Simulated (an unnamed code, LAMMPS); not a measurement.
# Molecular dynamics of glassy 81SiO2-7Na2O-7CaO-4ZnO (mol %) (78 atoms)

How do the atoms of glassy 81SiO2-7Na2O-7CaO-4ZnO (mol %) (78 atoms) move, and what local order do they keep?

Program: the unnamed code. Level of theory: Kohn-Sham DFT, PBE, PAW (set soft_2), plane waves. Results are calculated unless marked as measured.

### Step 1. The starting structure

The cell holds 78 atoms: 22 Si, 4 Na, 2 Ca, 1 Zn and 49 O. Cell: a = 10.125 Å, b = 10.125 Å, c = 10.125 Å, α = 90.0°, β = 90.0°, γ = 90.0°. 78 atoms (22 Si, 4 Na, 2 Ca, 1 Zn, 49 O) placed at random at 2.4 g/cm³, melted at 4000 K for 10 ps at fixed volume with the Morse and Coulomb pair potential with partial charges (Pedone, Malavasi, Menziani, Cormack and Segre, J. Phys. Chem. B 110, 11780 (2006)). Quenched from 4000 K to 300 K at 300 K/ps and fixed volume, held 10 ps at zero pressure.

Limits known from the start: The quench rate of 300 K/ps is many orders above laboratory rates, so the cell is likely richer in defects and strain than a real sample. The network of bonds at the start is that of the classical potential that made the cell, and needn't be the one that DFT or experiment would give. The Brillouin zone is sampled at Γ only, in a cell whose shortest periodic width is 10 Å.

### Step 2. Making the structure

A classical potential makes the cell.

This step: classical MD, Morse and Coulomb pair potential with partial charges (Pedone, Malavasi, Menziani, Cormack and Segre, J. Phys. Chem. B 110, 11780 (2006)) (LAMMPS 22 Jul 2025 - Update 4).

Contents of in.lmp:

```
# melt-quench of Si22Na4Ca2Zn1O49
units metal
atom_style charge
boundary p p p
region box block 0 10.4215 0 10.4215 0 10.4215
create_box 5 box
mass 1 28.0850   # Si
mass 2 22.9898   # Na
mass 3 40.0780   # Ca
mass 4 65.3800   # Zn
mass 5 15.9990   # O
create_atoms 1 random 22 673603 NULL overlap 1.5 maxtry 2000
create_atoms 2 random 4 673610 NULL overlap 1.5 maxtry 2000
create_atoms 3 random 2 673617 NULL overlap 1.5 maxtry 2000
create_atoms 4 random 1 673624 NULL overlap 1.5 maxtry 2000
create_atoms 5 random 49 673631 NULL overlap 1.5 maxtry 2000
pair_style hybrid/overlay pedone 5.5 coul/long 8.0
pair_coeff * * coul/long
pair_coeff 1 5 pedone 0.340554 2.006700 2.100000 1   # Si-O
pair_coeff 2 5 pedone 0.023363 1.763867 3.006315 5   # Na-O
pair_coeff 3 5 pedone 0.030211 2.241334 2.923245 5   # Ca-O
pair_coeff 4 5 pedone 0.001221 3.150679 2.851850 1   # Zn-O
pair_coeff 5 5 pedone 0.042395 1.379316 3.618701 22   # O-O
set type 1 charge 2.4
set type 2 charge 0.6
set type 3 charge 1.2
set type 4 charge 1.2
set type 5 charge -1.2
kspace_style pppm 1.0e-4
neigh_modify delay 0 every 1 check yes
thermo_style custom step time temp pe press density
thermo_modify norm yes
timestep 0.002
thermo 100
# [... 15 lines left out ...]
fix md all nvt temp 4000 300 0.2
run 6167 post no
unfix md
thermo 1666
fix md all npt temp 300 300 0.2 iso 0 0 2
run 5000 post no
unfix md
write_dump all custom glass.dump id type xs ys zs modify sort id
```

Run with:

```bash
lmp -in in.lmp -log none -nocite
```

Numbers of over 12 decimals in the logs are rounded to 6 here.

Log:

```text
LAMMPS (22 Jul 2025 - Update 4)
Created orthogonal box = (0 0 0) to (10.4215 10.4215 10.4215)
Created 22 atoms
Created 4 atoms
Created 2 atoms
Created 1 atoms
Created 49 atoms
PPPM initialization ...
  G vector (1/distance) = 0.38652042
  grid = 12 12 12
  estimated relative force accuracy = 4.8084622e-05
   Step          Time           Temp          PotEng         Press         Density
         0   0              0             -3.198265       473242.26      2.4050333
        90   0.18           0             -15.666625     -8489.6142      2.4050333
Minimization stats:
[... 18 lines left out ...]
[... 1 line left out ...]
   Step          Time           Temp          PotEng         Press         Density
[... 12 lines left out ...]
   Step          Time           Temp          PotEng         Press         Density
[... 1 line left out ...]
     13328   26.656         287.57971     -15.849294     -9726.064       2.5896079
     14994   29.988         266.54877     -15.856949      10472.416      2.6724992
     16660   33.32          309.22607     -15.858324     -3260.5627      2.6130359
     17167   34.334         316.20323     -15.855765     -404.00793      2.6224487
```

### Step 3. Dynamics at 900 K

Without a thermostat the total energy must stay constant, which tests forces and time step. The time step is 1.0 fs.

Contents of input.yaml:

```yaml
crystal:
  lattice:
    - [10.12515, 0.0, 0.0]
    - [0.0, 10.12515, 0.0]
    - [0.0, 0.0, 10.12515]
  atoms:
    - { symbol: Si, position: [0.24341, 0.25369, 0.36632] }
    - { symbol: Si, position: [0.53984, 0.27407, 0.32374] }
    - { symbol: Si, position: [0.02493, 0.79244, 0.14222] }
    - { symbol: Si, position: [0.56697, 0.82767, 0.78986] }
    - { symbol: Si, position: [0.36824, 0.43672, 0.01717] }
    - { symbol: Si, position: [0.90019, 0.06114, 0.50033] }
    - { symbol: Si, position: [0.07128, 0.36056, 0.77227] }
    - { symbol: Si, position: [0.4125, 0.05381, 0.68664] }
    - { symbol: Si, position: [0.58418, 0.76707, 0.0764] }
    - { symbol: Si, position: [0.52212, 0.98164, 0.39262] }
    - { symbol: Si, position: [0.18914, 0.1706, 0.08823] }
    - { symbol: Si, position: [0.95, 0.03866, 0.9416] }
    - { symbol: Si, position: [0.84427, 0.53277, 0.43465] }
    - { symbol: Si, position: [0.12429, 0.0828, 0.69768] }
    - { symbol: Si, position: [0.79824, 0.30784, 0.63782] }
    - { symbol: Si, position: [0.33748, 0.60904, 0.74615] }
    - { symbol: Si, position: [0.4921, 0.34943, 0.63502] }
    - { symbol: Si, position: [0.7437, 0.81617, 0.52869] }
    - { symbol: Si, position: [0.94373, 0.54858, 0.9633] }
    - { symbol: Si, position: [0.31757, 0.89912, 0.14775] }
    - { symbol: Si, position: [0.14672, 0.52279, 0.49896] }
    - { symbol: Si, position: [0.71227, 0.48047, 0.16343] }
    - { symbol: Na, position: [0.65742, 0.56078, 0.85669] }
    - { symbol: Na, position: [0.26091, 0.83992, 0.47453] }
    - { symbol: Na, position: [0.4223, 0.59331, 0.31968] }
    - { symbol: Na, position: [0.14314, 0.52198, 0.21377] }
    - { symbol: Ca, position: [0.0041, 0.77892, 0.73088] }
    - { symbol: Ca, position: [0.60341, 0.19044, 0.91168] }
    - { symbol: Zn, position: [0.7979, 0.92438, 0.26193] }
    - { symbol: O, position: [0.79836, 0.16576, 0.57809] }
    - { symbol: O, position: [0.6267, 0.35398, 0.22241] }
    - { symbol: O, position: [0.02304, 0.01078, 0.79709] }
    - { symbol: O, position: [0.17489, 0.18706, 0.24152] }
    - { symbol: O, position: [0.39374, 0.93688, 0.30296] }
    - { symbol: O, position: [0.51281, 0.39146, 0.98671] }
    - { symbol: O, position: [0.64904, 0.3503, 0.7062] }
    - { symbol: O, position: [0.45082, 0.20862, 0.70237] }
    - { symbol: O, position: [0.0021, 0.56458, 0.454] }
    - { symbol: O, position: [0.5719, 0.12083, 0.34568] }
    - { symbol: O, position: [0.04096, 0.08807, 0.56478] }
    - { symbol: O, position: [0.17921, 0.39055, 0.40504] }
    - { symbol: O, position: [0.53289, 0.34419, 0.47442] }
    - { symbol: O, position: [0.89313, 0.6209, 0.83387] }
    - { symbol: O, position: [0.87029, 0.90665, 0.53851] }
    - { symbol: O, position: [0.04043, 0.4455, 0.90099] }
    - { symbol: O, position: [0.64126, 0.87269, 0.41717] }
    - { symbol: O, position: [0.38931, 0.28341, 0.28997] }
    - { symbol: O, position: [0.80561, 0.08868, 0.9418] }
    - { symbol: O, position: [0.77155, 0.66597, 0.49287] }
    - { symbol: O, position: [0.20812, 0.6847, 0.72612] }
    - { symbol: O, position: [0.6211, 0.77217, 0.92884] }
    - { symbol: O, position: [0.18052, 0.82714, 0.16803] }
    - { symbol: O, position: [0.25573, 0.62803, 0.45589] }
    - { symbol: O, position: [0.68114, 0.82881, 0.67983] }
    - { symbol: O, position: [0.2825, 0.18305, 0.49341] }
    - { symbol: O, position: [0.29263, 0.03755, 0.07727] }
    - { symbol: O, position: [0.47916, 0.99449, 0.55069] }
    - { symbol: O, position: [0.46008, 0.71851, 0.74124] }
    - { symbol: O, position: [0.33678, 0.52073, 0.13926] }
    - { symbol: O, position: [0.88926, 0.07587, 0.34936] }
    - { symbol: O, position: [0.42993, 0.81241, 0.08746] }
    - { symbol: O, position: [0.82081, 0.47838, 0.03778] }
    - { symbol: O, position: [0.01209, 0.64974, 0.06319] }
    - { symbol: O, position: [0.11579, 0.44706, 0.6438] }
    - { symbol: O, position: [0.66232, 0.88381, 0.14694] }
    - { symbol: O, position: [0.05494, 0.13058, 0.01747] }
    - { symbol: O, position: [0.40358, 0.47407, 0.6613] }
    - { symbol: O, position: [0.93163, 0.79212, 0.26158] }
    - { symbol: O, position: [0.26526, 0.00678, 0.70052] }
    - { symbol: O, position: [0.91539, 0.3175, 0.7361] }
    - { symbol: O, position: [0.82064, 0.40452, 0.52642] }
    - { symbol: O, position: [0.33699, 0.53414, 0.8896] }
    - { symbol: O, position: [0.15138, 0.22591, 0.76482] }
    - { symbol: O, position: [0.50301, 0.97283, 0.79613] }
    - { symbol: O, position: [0.96968, 0.89511, 0.02452] }
    - { symbol: O, position: [0.63148, 0.61949, 0.14338] }
    - { symbol: O, position: [0.80332, 0.5117, 0.29041] }
    - { symbol: O, position: [0.26514, 0.29935, 0.02324] }
kpoints:
  mp_grid: { grid: [1, 1, 1] }
hamiltonian:
  xc: pbe
scf:
  occupations: { method: fermi_dirac, width: 0.078 }
output:
  forces: true
md:
  timestep: 1.0
  n_steps: 301
  ensemble: nve
  temperature: 900
  initial_velocities: maxwell_boltzmann
  seed: 1729
```

Run with:

```bash
dft run input.yaml --threads 4 --pin off --max-ram 8192MiB --backend cpu --events-out ev --progress --plain --runs-dir out
```

Log:

```text
Warning: md: disabling space-group detection — thermal motion breaks the input geometry's symmetry, so no spatial operation reduces the k-mesh or symmetrises the density; time reversal is kept, so that k and −k are solved as one point where they differ and the mesh holds both, and exact exchange and, on two spinor components, a DFT+U term hold to it where the run has them: [...]
Engine: dft, aarch64-unknown-linux-gnu
Pseudopotentials: kind: paw
Pseudopotential: Si, paw, valence charge 4, recommended cutoff 420 eV (normal), Si.paw
Pseudopotential: Na, paw, valence charge 9, recommended cutoff 420 eV (normal), Na.paw
Pseudopotential: Ca, paw, valence charge 10, recommended cutoff 420 eV (normal), Ca.paw
Pseudopotential: Zn, paw, valence charge 12, recommended cutoff 420 eV (normal), Zn.paw
Pseudopotential: O, paw, valence charge 6, recommended cutoff 420 eV (normal), O.paw
[... 5 lines on functional and potentials left out ...]
Crystal: 78 atoms, lattice volume = 1038.017 Å³
Basis set: ecut = 420 eV, 20341 PW (Γ), exchange–correlation on 144×144×144 points (8 copies of the dense FFT grid, shifted against one another)
Bands: 303, of which v1, the nominal top of the filled ones, is band 225 counted from 1 (224 counted from 0)
Symmetry: 1 space group operations
k-points: 1
[... 11 lines on functional and potentials left out ...]
Initial density: superposition of atomic densities (neutral atoms: chi_scale 0, normalization atom), corrected by the library's trained network
Initial wavefunctions: pseudopotential atomic-orbital guess
Functional: x = pbe(κ = 0.804, μ = 0.219515), c = pbe(β = 0.066725)
SCF iter   1: F=—  HF=-54764.004487 eV  |F-HF|=—  |Δ(HF+E_count)|=         —  Δρ=2.64e-3  dr2=1.47e-1  ethr=1.77e-3  ⟨swp⟩=7.0  Hψ=1570  notcnv=0  defer=28
preconditioner: auto → Resta (q_TF=auto, 2.374 Å⁻¹)  ε∞=3.1  [insulator: Δε(μ)=2.960 eV  Ē_g=16.548 eV  σ=0.078 eV  W_gap=1.00  n_scr=250 (ndim 8)  ℏωp=24.1 eV  f_vac=0.150  D(μ)=0.00/eV (n_scr^D=0)  ε∞_Penn≈3.1]
SCF iter   2: F=—  HF=-54763.984073 eV  |F-HF|=—  |Δ(HF+E_count)|=   2.04e-2  Δρ=1.43e-3  dr2=3.68e-2  ethr=3.28e-5  ⟨swp⟩=2.0  Hψ=503  notcnv=0  defer=54
SCF iter   3: F=—  HF=-54763.979594 eV  |F-HF|=—  |Δ(HF+E_count)|=   4.48e-3  Δρ=6.91e-4  dr2=9.95e-3  ethr=8.18e-6  ⟨swp⟩=2.0  Hψ=386  notcnv=0  defer=54
SCF iter   4: F=—  HF=-54763.977678 eV  |F-HF|=—  |Δ(HF+E_count)|=   1.92e-3  Δρ=2.64e-4  dr2=8.46e-4  ethr=2.21e-6  ⟨swp⟩=2.0  Hψ=391  notcnv=0  defer=54
SCF iter   5: F=—  HF=-54763.977722 eV  |F-HF|=—  |Δ(HF+E_count)|=   4.41e-5  Δρ=1.62e-4  dr2=2.25e-4  ethr=1.88e-7  ⟨swp⟩=2.0  Hψ=396  notcnv=0  defer=54
SCF iter   6: F=—  HF=-54763.977736 eV  |F-HF|=—  |Δ(HF+E_count)|=   1.38e-5  Δρ=4.43e-5  dr2=1.69e-5  ethr=5.01e-8  ⟨swp⟩=2.0  Hψ=398  notcnv=0  defer=54
SCF iter   7: F=—  HF=-54763.979277 eV  |F-HF|=—  |Δ(HF+E_count)|=   1.54e-3  Δρ=2.26e-5  dr2=4.62e-6  ethr=3.75e-9  ⟨swp⟩=2.0  Hψ=528  notcnv=0  defer=64
SCF iter   8: F=—  HF=-54763.979279 eV  |F-HF|=—  |Δ(HF+E_count)|=   1.93e-6  Δρ=7.51e-6  dr2=6.46e-7  ethr=1.03e-9  ⟨swp⟩=2.0  Hψ=386  notcnv=0  defer=64
SCF iter   9: F=—  HF=-54763.979280 eV  |F-HF|=—  |Δ(HF+E_count)|=   5.75e-7  Δρ=3.31e-6  dr2=1.13e-7  ethr=1.44e-10  ⟨swp⟩=2.0  Hψ=397  notcnv=0  defer=64
SCF iter  10: F=-54763.979280 eV  HF=-54763.979280 eV  |F-HF|=1.10e-8  |Δ(HF+E_count)|=   5.26e-8  Δρ=1.37e-6  dr2=1.96e-8  ethr=1.73e-11  ⟨swp⟩=4.0  Hψ=902  notcnv=0
SCF 1 converged in 10 iterations: F = -54763.979280 eV  dr2 = 1.96e-8
  greatest PAW one-centre occupation: 0.999 electrons in one spin orbital (limit 2), on the Na atom at site 25 (counted from 0), in its partial waves of l = 0
md step     0: t =     0.00 fs  T =   900.0 K  F+E_penalty+E_count = -54763.97927972 eV  E_kin = 8.957718 eV  conserved = -54755.02156180 eV  (10 SCF iters)
[... from here on, the SCF cycles and remarks between the steps are left out ...]
md step     1: t =     1.00 fs  T =   887.6 K  F+E_penalty+E_count = -54763.85541718 eV  E_kin = 8.834470 eV  conserved = -54755.02094689 eV  (8 SCF iters)
md step     2: t =     2.00 fs  T =   875.0 K  F+E_penalty+E_count = -54763.72950948 eV  E_kin = 8.709221 eV  conserved = -54755.02028806 eV  (9 SCF iters)
md step     3: t =     3.00 fs  T =   863.4 K  F+E_penalty+E_count = -54763.61317086 eV  E_kin = 8.593629 eV  conserved = -54755.01954212 eV  (9 SCF iters)
md step     4: t =     4.00 fs  T =   854.1 K  F+E_penalty+E_count = -54763.51919646 eV  E_kin = 8.500457 eV  conserved = -54755.01873899 eV  (8 SCF iters)
md step     5: t =     5.00 fs  T =   848.3 K  F+E_penalty+E_count = -54763.46089006 eV  E_kin = 8.442881 eV  conserved = -54755.01800903 eV  (5 SCF iters)
md step     6: t =     6.00 fs  T =   847.2 K  F+E_penalty+E_count = -54763.44990192 eV  E_kin = 8.432353 eV  conserved = -54755.01754928 eV  (4 SCF iters)
md step     7: t =     7.00 fs  T =   851.6 K  F+E_penalty+E_count = -54763.49307208 eV  E_kin = 8.475510 eV  conserved = -54755.01756257 eV  (4 SCF iters)
md step     8: t =     8.00 fs  T =   861.1 K  F+E_penalty+E_count = -54763.58922851 eV  E_kin = 8.571038 eV  conserved = -54755.01819078 eV  (4 SCF iters)
md step     9: t =     9.00 fs  T =   874.9 K  F+E_penalty+E_count = -54763.72697283 eV  E_kin = 8.707512 eV  conserved = -54755.01946035 eV  (3 SCF iters)
md step    10: t =    10.00 fs  T =   890.5 K  F+E_penalty+E_count = -54763.88433574 eV  E_kin = 8.863097 eV  conserved = -54755.02123886 eV  (9 SCF iters)
md step    11: t =    11.00 fs  T =   905.0 K  F+E_penalty+E_count = -54764.03099217 eV  E_kin = 9.007775 eV  conserved = -54755.02321759 eV  (4 SCF iters)
md step    12: t =    12.00 fs  T =   915.1 K  F+E_penalty+E_count = -54764.13322833 eV  E_kin = 9.108268 eV  conserved = -54755.02496077 eV  (4 SCF iters)
md step    13: t =    13.00 fs  T =   917.8 K  F+E_penalty+E_count = -54764.16089161 eV  E_kin = 9.134873 eV  conserved = -54755.02601885 eV  (4 SCF iters)
md step    14: t =    14.00 fs  T =   911.1 K  F+E_penalty+E_count = -54764.09452105 eV  E_kin = 9.068450 eV  conserved = -54755.02607131 eV  (3 SCF iters)
md step    15: t =    15.00 fs  T =   894.7 K  F+E_penalty+E_count = -54763.93042435 eV  E_kin = 8.905379 eV  conserved = -54755.02504538 eV  (4 SCF iters)
md step    16: t =    16.00 fs  T =   870.0 K  F+E_penalty+E_count = -54763.68199505 eV  E_kin = 8.658856 eV  conserved = -54755.02313925 eV  (4 SCF iters)
md step    17: t =    17.00 fs  T =   839.5 K  F+E_penalty+E_count = -54763.37673588 eV  E_kin = 8.355966 eV  conserved = -54755.02076996 eV  (4 SCF iters)
md step    18: t =    18.00 fs  T =   806.9 K  F+E_penalty+E_count = -54763.04981244 eV  E_kin = 8.031355 eV  conserved = -54755.01845728 eV  (4 SCF iters)
md step    19: t =    19.00 fs  T =   775.6 K  F+E_penalty+E_count = -54762.73605055 eV  E_kin = 7.719390 eV  conserved = -54755.01666019 eV  (4 SCF iters)
md step    20: t =    20.00 fs  T =   748.2 K  F+E_penalty+E_count = -54762.46276856 eV  E_kin = 7.447123 eV  conserved = -54755.01564525 eV  (8 SCF iters)
md step    21: t =    21.00 fs  T =   726.4 K  F+E_penalty+E_count = -54762.24548054 eV  E_kin = 7.230052 eV  conserved = -54755.01542840 eV  (4 SCF iters)
md step    22: t =    22.00 fs  T =   710.5 K  F+E_penalty+E_count = -54762.08736247 eV  E_kin = 7.071543 eV  conserved = -54755.01581928 eV  (4 SCF iters)
md step    23: t =    23.00 fs  T =   699.8 K  F+E_penalty+E_count = -54761.98200862 eV  E_kin = 6.965497 eV  conserved = -54755.01651194 eV  (4 SCF iters)
[...]
md step   294: t =   294.00 fs  T =   898.5 K  F+E_penalty+E_count = -54763.96884091 eV  E_kin = 8.942981 eV  conserved = -54755.02585999 eV  (4 SCF iters)
md step   295: t =   295.00 fs  T =   909.8 K  F+E_penalty+E_count = -54764.08177193 eV  E_kin = 9.055422 eV  conserved = -54755.02634977 eV  (4 SCF iters)
md step   296: t =   296.00 fs  T =   911.6 K  F+E_penalty+E_count = -54764.09880307 eV  E_kin = 9.073314 eV  conserved = -54755.02548874 eV  (4 SCF iters)
md step   297: t =   297.00 fs  T =   905.1 K  F+E_penalty+E_count = -54764.03178276 eV  E_kin = 9.008151 eV  conserved = -54755.02363133 eV  (4 SCF iters)
md step   298: t =   298.00 fs  T =   892.9 K  F+E_penalty+E_count = -54763.90822511 eV  E_kin = 8.886906 eV  conserved = -54755.02131930 eV  (4 SCF iters)
md step   299: t =   299.00 fs  T =   878.5 K  F+E_penalty+E_count = -54763.76307005 eV  E_kin = 8.743935 eV  conserved = -54755.01913469 eV  (4 SCF iters)
md step   300: t =   300.00 fs  T =   865.3 K  F+E_penalty+E_count = -54763.62971902 eV  E_kin = 8.612147 eV  conserved = -54755.01757241 eV  (9 SCF iters)
md step   301: t =   301.00 fs  T =   855.6 K  F+E_penalty+E_count = -54763.53233682 eV  E_kin = 8.515401 eV  conserved = -54755.01693619 eV  (9 SCF iters)
SCF converged after 9 iterations
Free energy (F): -54763.532337 eV
Harris-Foulkes:  -54763.532337 eV  (|F-HF|=9.98e-9)
Internal energy: -54763.532337 eV  (E = F + TS)
E sigma→0 (E₀):  -54763.532337 eV
Fermi energy:    5.729453 eV
--- Per-component energies (eV) ---
  E_band       = -2617.938817
  E_kinetic    = 10891.850453
  E_local      = -33675.080421  (includes V_loc(G=0)·N_el)
  E_nonlocal   = 4086.924322
  E_hartree    = 12456.374650
  E_xc         = -5438.562391
  E_vxc        = -6292.677672  (∫ρ·V_xc dr)
  E_paw        = -23667.648360  (= ΣΔE_a)
  E_vpaw       = -2541.832313  (= ΣTr[D̂ρ^β])
  E_aug_tail   = 0.123745  (compensation charges beyond the density's cutoff)
  E_ewald      = -19417.514335
  E_smearing   = -0.000000  (= −TS)
  E_closure    = 0.000000  (closes the sum)
  Σ components = -54763.532337   (vs F -54763.532337, Δ=0.00e0)
--- Forces (eV/Å), atoms counted from 1 ---
  atom   1  Si    -0.57063816    -0.47738994     0.57953178
  atom   2  Si    -1.94333479    -1.62464536     0.37516019
  atom   3  Si    -0.58913658     2.09165989     1.60120818
  atom   4  Si    -0.79086321     2.89229774     0.32752306
  atom   5  Si     2.13309655     0.58309385    -1.86773515
  atom   6  Si     1.51268277     0.49259032     2.40882111
  atom   7  Si    -2.21878553    -0.17183765    -2.45908692
  atom   8  Si     0.04850782    -0.15122330    -0.33880513
  atom   9  Si     1.03313669     0.30488913    -3.14677412
  atom  10  Si     0.31474875     0.81201179     2.01842532
  atom  11  Si     1.12634174     0.35746299    -0.60450255
  atom  12  Si    -3.32457361    -1.46740868     5.37158595
  atom  13  Si     0.78431613    -1.57942428     1.91314288
  atom  14  Si     0.40548250     0.87126047     2.39898569
[...]
atom  77  O     -1.31218145     0.17523535    -1.66380398
  atom  78  O     -1.62590775    -2.73894450    -0.29245186
  max |Σ_I F_I| component: 3.60e-5 eV/Å
--- MD trajectory: 301 steps, t = 0.0 → 301.0 fs ---
  final state: T = 855.6 K   F+E_penalty+E_count = -54763.53233682 eV   E_kin = 8.515401 eV
  conserved energy: peak-to-peak 1.620e-2 eV (2.076e-4 eV/atom) over 301.0 fs
```

The job ended after 22 min (4 threads of Arm Neoverse V2, shared host; peak memory 1.4 GiB).

Reading the cycles: dr2 is the Hartree energy of the density residual (eV), the measure of convergence; HF is the Harris–Foulkes estimate of the energy, which meets the free energy F at convergence.

The program notes that it switched symmetry off.

Rows from the run:

| time (fs) | T (K) | potential (meV/atom) | conserved (meV/atom) |
| --- | --- | --- | --- |
| 0.0 | 900 | 0.0 | 0.00 |
| 20.0 | 748 | 19.4 | 0.08 |
| 40.0 | 654 | 31.5 | 0.11 |
| 60.0 | 732 | 21.4 | 0.05 |
| 80.0 | 860 | 5.1 | 0.01 |
| 100.0 | 789 | 14.2 | 0.02 |
| 120.0 | 809 | 11.7 | 0.08 |
| 140.0 | 806 | 12.1 | 0.05 |
| 161.0 | 842 | 7.5 | 0.03 |
| 181.0 | 855 | 5.8 | 0.04 |
| 201.0 | 833 | 8.7 | 0.06 |
| 221.0 | 819 | 10.4 | 0.04 |
| 241.0 | 825 | 9.6 | 0.05 |
| 261.0 | 802 | 12.5 | -0.01 |
| 281.0 | 818 | 10.4 | -0.01 |
| 301.0 | 856 | 5.7 | 0.06 |

Mean square displacement from the first frame to the last: Si 0.17 Å², Na 0.50 Å², Ca 0.56 Å², Zn 1.6 Å², O 0.23 Å².

(Continued in part 2 of 3.)

[Logs are printed without paths, hosts, clocks, repeated set-up lines and the standing remarks that a program may print on its own settings, such as how far it seeks lower states.]

[Hosts, paths, dates, database ids (printed as entryN), source tags and the programs' standing remarks are cut or masked in the printed files.]
